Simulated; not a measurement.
# Phonons of MgTl (Pm-3m) against volume

Wanted: mode Grüneisen parameters of MgTl (Pm-3m).

Calculated with an electronic-structure code; DFT PBEsol, scalar-relativistic, plane waves, PAW; PAW set soft_1.

This is a report of a sequence of runs, with most program output left out.

The database entry behind the starting cell differs from later determinations by our own check (0.1 to 0.3 % short, probably kX units), so it need not match the best structure at ambient conditions.

### 1. The starting structure

It takes space group Pm-3m (No. 221, cubic). The conventional cell has a = 3.623 Å, b = 3.623 Å, c = 3.623 Å, α = 90.00°, β = 90.00°, γ = 90.00°. Nearest to Mg lie 8 Tl at 3.14 Å. Nearest to Tl lie 8 Mg at 3.14 Å. Farther neighbours are not listed.

### 2. Phonons on a q mesh

The cell comes from relaxations at this level that are not shown. Stability and thermal properties need the whole zone. Linear response on a 4×4×4 q mesh gives force constants as far as a supercell of that size would.

File input.yaml:

```yaml
crystal:
  lattice:
    - [3.6228222656, 0.0, 0.0]
    - [0.0, 3.6228222656, 0.0]
    - [0.0, 0.0, 3.6228222656]
  atoms:
    - { symbol: Mg, position: [0.0, 0.0, 0.0] }
    - { symbol: Tl, position: [0.5, 0.5, 0.5] }
kpoints:
  mp_grid: { grid: [12, 12, 12] }
hamiltonian:
  xc: pbesol
  pseudopotentials: { kind: paw, paw: { folder: soft_1 }, xc_functional: pbe }
scf:
  occupations: { method: methfessel_paxton, width: 0.2 }
output:
  eigenvalues: true
phonons:
  method: dfpt
  qmesh: [4, 4, 4]
  temperatures: { t_max: 1000, t_step: 50 }
  qpath:
    path:
      - [[0.0, 0.0, 0.0], [0.0, 0.5, 0.0], [0.5, 0.5, 0.0], [0.0, 0.0, 0.0], [0.5, 0.5, 0.5], [0.0, 0.5, 0.0]]
      - [[0.5, 0.5, 0.5], [0.5, 0.5, 0.0]]
    npoints: 10
```

The run is started by

```bash
$ dft run input.yaml --threads 4 --pin off --max-ram 10240MiB --backend cpu --events-out ev --progress --plain --runs-dir out
```

The job ended after 5.3 min (4 threads of Arm Neoverse V1, shared host; peak memory 1.8 GiB).

This step gave:

```
volume per atom                                            : 23.77 Å³
gap on the k-mesh                                          : 0 eV
sum-rule residual before enforcement                       : 3.85e-5 eV/Å²
lowest frequency on the path                               : 0 cm⁻¹
point group                                                : m-3m
highest frequency on the path or at a solved wavevector    : 175.3 cm⁻¹
mean frequency                                             : 99.1 cm⁻¹
Debye temperature (second moment)                          : 210 K
logarithmic mean frequency                                 : 81.3 cm⁻¹
highest optical mode at the zone centre (no LO-TO term)    : 148.9 cm⁻¹
lowest optical zone-centre mode                            : 148.9 cm⁻¹
lowest mode on the q mesh (acoustic modes at Γ apart)      : 22.63 cm⁻¹
zero-point energy per atom                                 : 18.42 meV
heat capacity at 300 K                                     : 24.34 J/(mol atoms K)
vibrational entropy at 300 K                               : 48.74 J/(mol atoms K)
edges of the widest gap between branches, on path and mesh : 72.9, 129.2 cm⁻¹
```

Frequencies (cm⁻¹) solved at each irreducible wavevector; negative means imaginary. Frequencies by wavevector, by row:

```
q in reciprocal lattice units  star  mode 1  mode 2  mode 3  mode 4  mode 5  mode 6
                        0 0 0     1       0       0       0   148.9   148.9   148.9
                     0 0 0.25     6    26.6    26.6    51.1     140     140   155.3
                     0 0 -0.5     3    45.3    45.3    72.9   129.2   129.2     172
                  0 0.25 0.25    12    22.6    40.6    60.7   138.1   143.8   161.6
                  0 0.25 -0.5    12    44.5    49.9    50.8     135   158.9   168.9
                  0 -0.5 -0.5     3    30.8    30.8    53.1   138.8   175.3   175.3
               0.25 0.25 0.25     8    40.5    40.5    54.6   153.3   153.3   157.1
               0.25 0.25 -0.5    12    40.3      49    59.9   139.4   162.2   166.2
               0.25 -0.5 -0.5     6    47.9    47.9    61.1   144.2     166     166
               -0.5 -0.5 -0.5     1    60.8    60.8    60.8   146.5   146.5   146.5
```

Symmetry leaves 10 wavevectors to solve. The lowest mode among them, the acoustic zeros apart, lies at q = (0, 0.25, 0.25) and is real, 22.6 cm⁻¹.

### 3. Relaxing at another volume, volume ratio 0.97

The volume is scaled by 0.97 and held; symmetry leaves nothing to relax, so this is a single point. The modes can then be followed against volume.

input.yaml, the sections that differ from step 2:

```yaml
crystal:
  lattice:
    - [3.5862255992, 0.0, 0.0]
    - [0.0, 3.5862255992, 0.0]
    - [0.0, 0.0, 3.5862255992]
  atoms:
    - { symbol: Mg, position: [0.0, 0.0, 0.0] }
    - { symbol: Tl, position: [0.5, 0.5, 0.5] }
output:
  forces: true
  stress: true
  eigenvalues: true
# kpoints, hamiltonian, scf: as in step 2
# phonons: removed
```

Run time: 0.96 s. Hardware: 4 threads; peak memory 0.35 GiB; 3 s of CPU time.

This step gave:

```
pressure        : 1.282 GPa
volume per atom : 23.06 Å³
```

The run ends at a pressure of 1.28 GPa.

### 4. Phonons at the other volume, volume ratio 0.97

The phonons are repeated at this volume on the same k and q meshes.

Changes to input.yaml since step 3:

```diff
@@ -16,4 +16,11 @@
 output:
-  forces: true
-  stress: true
   eigenvalues: true
+phonons:
+  method: dfpt
+  qmesh: [4, 4, 4]
+  temperatures: { t_max: 1000, t_step: 50 }
+  qpath:
+    path:
+      - [[0.0, 0.0, 0.0], [0.0, 0.5, 0.0], [0.5, 0.5, 0.0], [0.0, 0.0, 0.0], [0.5, 0.5, 0.5], [0.0, 0.5, 0.0]]
+      - [[0.5, 0.5, 0.5], [0.5, 0.5, 0.0]]
+    npoints: 10
```

The job ended after 3.9 min (4 threads; peak memory 1.8 GiB).

This step gave:

| Property | Result |
| --- | --- |
| sum-rule residual before enforcement | 3.66e-5 eV/Å² |
| highest frequency on the path or at a solved wavevector | 186.7 cm⁻¹ |
| mean frequency | 105.2 cm⁻¹ |
| Debye temperature (second moment) | 224 K |
| logarithmic mean frequency | 86.1 cm⁻¹ |
| highest optical mode at the zone centre (no LO-TO term) | 157.7 cm⁻¹ |
| lowest optical zone-centre mode | 157.7 cm⁻¹ |
| lowest mode on the q mesh (acoustic modes at Γ apart) | 23.45 cm⁻¹ |
| zero-point energy per atom | 19.56 meV |
| heat capacity at 300 K | 24.27 J/(mol atoms K) |
| vibrational entropy at 300 K | 47.35 J/(mol atoms K) |
| edges of the widest gap between branches, on path and mesh | 77.5, 138.1 cm⁻¹ |

Frequencies (cm⁻¹) solved at each irreducible wavevector; negative means imaginary. Frequencies by wavevector, by row:

```
q in reciprocal lattice units  star  mode 1  mode 2  mode 3  mode 4  mode 5  mode 6
                        0 0 0     1       0       0       0   157.7   157.7   157.7
                     0 0 0.25     6    28.6    28.6    53.8   148.7   148.7   165.1
                     0 0 -0.5     3    48.5    48.5    77.5   138.1   138.1   184.7
                  0 0.25 0.25    12    23.4    42.6    63.9   146.4     154   171.6
                  0 0.25 -0.5    12    46.7    52.8    53.3   143.4   168.8   180.5
                  0 -0.5 -0.5     3    32.9    32.9    55.6   147.1   186.7   186.7
               0.25 0.25 0.25     8    43.1    43.1    57.5   162.9   162.9   167.4
               0.25 0.25 -0.5    12    42.5    51.4    63.1   148.7   172.2   177.4
               0.25 -0.5 -0.5     6    50.4    50.4    64.2   153.3   176.3   176.3
               -0.5 -0.5 -0.5     1    64.3    64.3    64.3   156.8   156.8   156.8
```

The highest optical mode at the zone centre (no LO-TO term) is 157.7 cm⁻¹, +8.8 cm⁻¹ against the base run.

### 5. Relaxing at another volume, volume ratio 1.03

The volume is scaled by 1.03 and held; symmetry leaves nothing to relax, so this is a single point. The modes can then be followed against volume.

input.yaml, the sections that differ from step 4:

```yaml
crystal:
  lattice:
    - [3.6586941259, 0.0, 0.0]
    - [0.0, 3.6586941259, 0.0]
    - [0.0, 0.0, 3.6586941259]
  atoms:
    - { symbol: Mg, position: [0.0, 0.0, 0.0] }
    - { symbol: Tl, position: [0.5, 0.5, 0.5] }
output:
  forces: true
  stress: true
  eigenvalues: true
# kpoints, hamiltonian, scf: as in step 4
# phonons: removed
```

Wall time 1.1 s (4 threads); peak memory 0.35 GiB; 3.7 s of CPU time.

This step gave:

- pressure: -1.085 GPa
- volume per atom: 24.49 Å³

The run ends at a pressure of -1.08 GPa.

### 6. Phonons at the other volume, volume ratio 1.03

Changes to input.yaml since step 5:

```diff
@@ -16,4 +16,11 @@
 output:
-  forces: true
-  stress: true
   eigenvalues: true
+phonons:
+  method: dfpt
+  qmesh: [4, 4, 4]
+  temperatures: { t_max: 1000, t_step: 50 }
+  qpath:
+    path:
+      - [[0.0, 0.0, 0.0], [0.0, 0.5, 0.0], [0.5, 0.5, 0.0], [0.0, 0.0, 0.0], [0.5, 0.5, 0.5], [0.0, 0.5, 0.0]]
+      - [[0.5, 0.5, 0.5], [0.5, 0.5, 0.0]]
+    npoints: 10
```

Run time: 5.3 min. Hardware: 4 threads; peak memory 1.8 GiB.

This step gave:

- sum-rule residual before enforcement: 3.89e-5 eV/Å²
- highest frequency on the path or at a solved wavevector: 164.5 cm⁻¹
- mean frequency: 93.2 cm⁻¹
- Debye temperature (second moment): 198 K
- logarithmic mean frequency: 76.7 cm⁻¹
- highest optical mode at the zone centre (no LO-TO term): 140.6 cm⁻¹
- lowest optical zone-centre mode: 140.6 cm⁻¹
- lowest mode on the q mesh (acoustic modes at Γ apart): 21.83 cm⁻¹
- zero-point energy per atom: 17.34 meV
- heat capacity at 300 K: 24.41 J/(mol atoms K)
- vibrational entropy at 300 K: 50.15 J/(mol atoms K)
- edges of the widest gap between branches, on path and mesh: 68.8, 120.9 cm⁻¹

Frequencies (cm⁻¹) solved at each irreducible wavevector; negative means imaginary. Frequencies by wavevector, by row:

```
q in reciprocal lattice units  star  mode 1  mode 2  mode 3  mode 4  mode 5  mode 6
                        0 0 0     1       0       0       0   140.6   140.6   140.6
                     0 0 0.25     6    24.6    24.6    48.5   131.9   131.9     146
                     0 0 -0.5     3    42.2    42.2    68.8   120.9   120.9   160.5
                  0 0.25 0.25    12    21.8    38.6    57.7   130.2   134.2   152.2
                  0 0.25 -0.5    12    42.5    47.2    48.4   127.2   149.5   157.8
                  0 -0.5 -0.5     3    28.9    28.9    50.7     131   164.5   164.5
               0.25 0.25 0.25     8    37.9    37.9      52   144.1   144.1   147.2
               0.25 0.25 -0.5    12    38.3    46.7    56.9   130.7   152.8   155.6
               0.25 -0.5 -0.5     6    45.4    45.4    58.3   135.5   156.2   156.2
               -0.5 -0.5 -0.5     1    57.6    57.6    57.6     137     137     137
```

The highest optical mode at the zone centre (no LO-TO term) is 140.6 cm⁻¹, -8.3 cm⁻¹ against the base run.

### 7. Grüneisen parameters

The Grüneisen parameter of a mode is minus the logarithmic change of its frequency with volume, −d ln ω / d ln V; weighted by heat capacity it gives the expansion.

Numbers from this step:

* bulk modulus: 39.4 GPa

The phonon branches at the labelled points (cm⁻¹):

```
    point  branch 1  branch 2  branch 3  branch 4  branch 5  branch 6
        Γ         0         0         0       149       149       149
  halfway        27        27        51       140       140       155
        X        45        45        73       129       129       172
  halfway        44        50        51       135       159       169
        M        31        31        53       139       175       175
  halfway        23        41        61       138       144       162
        Γ         0         0         0       149       149       149
  halfway        40        40        55       153       153       157
        R        61        61        61       146       146       146
  halfway        40        49        60       139       162       166
        X        45        45        73       129       129       172
jump to R        61        61        61       146       146       146
  halfway        48        48        61       144       166       166
        M        31        31        53       139       175       175
```

The same for volume x 0.97:

```
point  branch 1  branch 2  branch 3  branch 4  branch 5  branch 6
    Γ         0         0         0       158       158       158
    X        48        48        78       138       138       185
    M        33        33        56       147       187       187
    Γ         0         0         0       158       158       158
    R        64        64        64       157       157       157
    X        48        48        78       138       138       185
    R        64        64        64       157       157       157
    M        33        33        56       147       187       187
```

The same for volume x 1.03:

```
point  branch 1  branch 2  branch 3  branch 4  branch 5  branch 6
    Γ         0         0         0       141       141       141
    X        42        42        69       121       121       160
    M        29        29        51       131       164       164
    Γ         0         0         0       141       141       141
    R        58        58        58       137       137       137
    X        42        42        69       121       121       160
    R        58        58        58       137       137       137
    M        29        29        51       131       164       164
```

Mode Grueneisen parameter -dln(w)/dln(V), modes matched by rank; at Γ the acoustic branches take the value of a neighbouring point of the path. Mode grüneisen parameters along the path, in :

```
    point  branch 1  branch 2  branch 3  branch 4  branch 5  branch 6
        Γ      2.54      2.54      1.40      1.91      1.91      1.91
  halfway      2.51      2.51      1.73      2.00      2.00      2.05
        X      2.32      2.32      1.98      2.22      2.22      2.34
  halfway      1.57      1.83      1.61      2.00      2.02      2.24
        M      2.16      2.16      1.54      1.93      2.11      2.11
  halfway      1.18      1.64      1.70      1.95      2.29      1.99
        Γ      0.72      2.38      1.89      1.91      1.91      1.91
  halfway      2.14      2.14      1.68      2.04      2.04      2.14
        R      1.83      1.83      1.83      2.25      2.25      2.25
  halfway      1.73      1.60      1.72      2.15      1.99      2.18
        X      2.32      2.32      1.98      2.22      2.22      2.34
jump to R      1.83      1.83      1.83      2.25      2.25      2.25
  halfway      1.74      1.74      1.61      2.06      2.02      2.02
        M      2.16      2.16      1.54      1.93      2.11      2.11
```

(dS/dlnV)/C_V. Thermodynamic Grueneisen parameter against temperature:

```
temperature (K)  thermodynamic Grueneisen parameter
             50                                1.83
            100                                1.89
            150                                1.91
            200                                1.91
            250                                1.92
            300                                1.92
            350                                1.92
            400                                1.92
            450                                1.92
            500                                1.92
            550                                1.92
            600                                1.92
            650                                1.92
            700                                1.92
            750                                1.92
            800                                1.92
            850                                1.92
            900                                1.92
            950                                1.92
           1000                                1.92
```

Gamma C_V/(B V) at the static volume. Volume expansion against temperature:

```
temperature (K)  volume expansion (1e-6/K)
             50                       45.0
            100                       68.7
            150                       76.8
            200                       80.2
            250                       81.8
            300                       82.7
            350                       83.3
            400                       83.7
            450                       83.9
            500                       84.1
            550                       84.3
            600                       84.4
            650                       84.4
            700                       84.5
            750                       84.6
            800                       84.6
            850                       84.7
            900                       84.7
            950                       84.7
           1000                       84.7
```

### 8. Results

| Item | Value |
| --- | --- |
| bulk modulus | 39.4 GPa |
| thermodynamic Grüneisen parameter at 300 K | 1.917 |
| volume expansion at 300 K, estimated | 82.73 × 10⁻⁶ K⁻¹ |

In words: By this estimate the volume grows by 82.7 × 10⁻⁶ per kelvin at 300 K. The highest optical mode at Γ goes from 158 to 141 cm⁻¹ as the cell grows, a Grüneisen parameter of 1.92. Mode parameters on the path run from -1.1 to 2.5, with a median of 2.0. Modes with negative values stiffen as the cell grows and pull against the expansion. Branches are matched by rank, so values near crossings are rough. The expansion is the Grüneisen estimate at the static volume, with the static bulk modulus. With no gap, or one that is small against the smearing, the frequencies hang on the k mesh and the smearing, most of all near Kohn anomalies. The phonon runs are without spin polarisation, although the cell has an odd electron count. Spin-orbit coupling is left out, which can matter for the heavy elements here. The PAW files were made for PBE and serve the other functionals too. A phonon run warned that its eigensolver left some bands unconverged in a pass.

[Logs are printed without paths, hosts, clocks, repeated set-up lines and the standing remarks that a program may print on its own settings, such as how far it seeks lower states.]

[Hosts, paths, dates, database ids (printed as entryN), source tags and the programs' standing remarks are cut or masked in the printed files.]
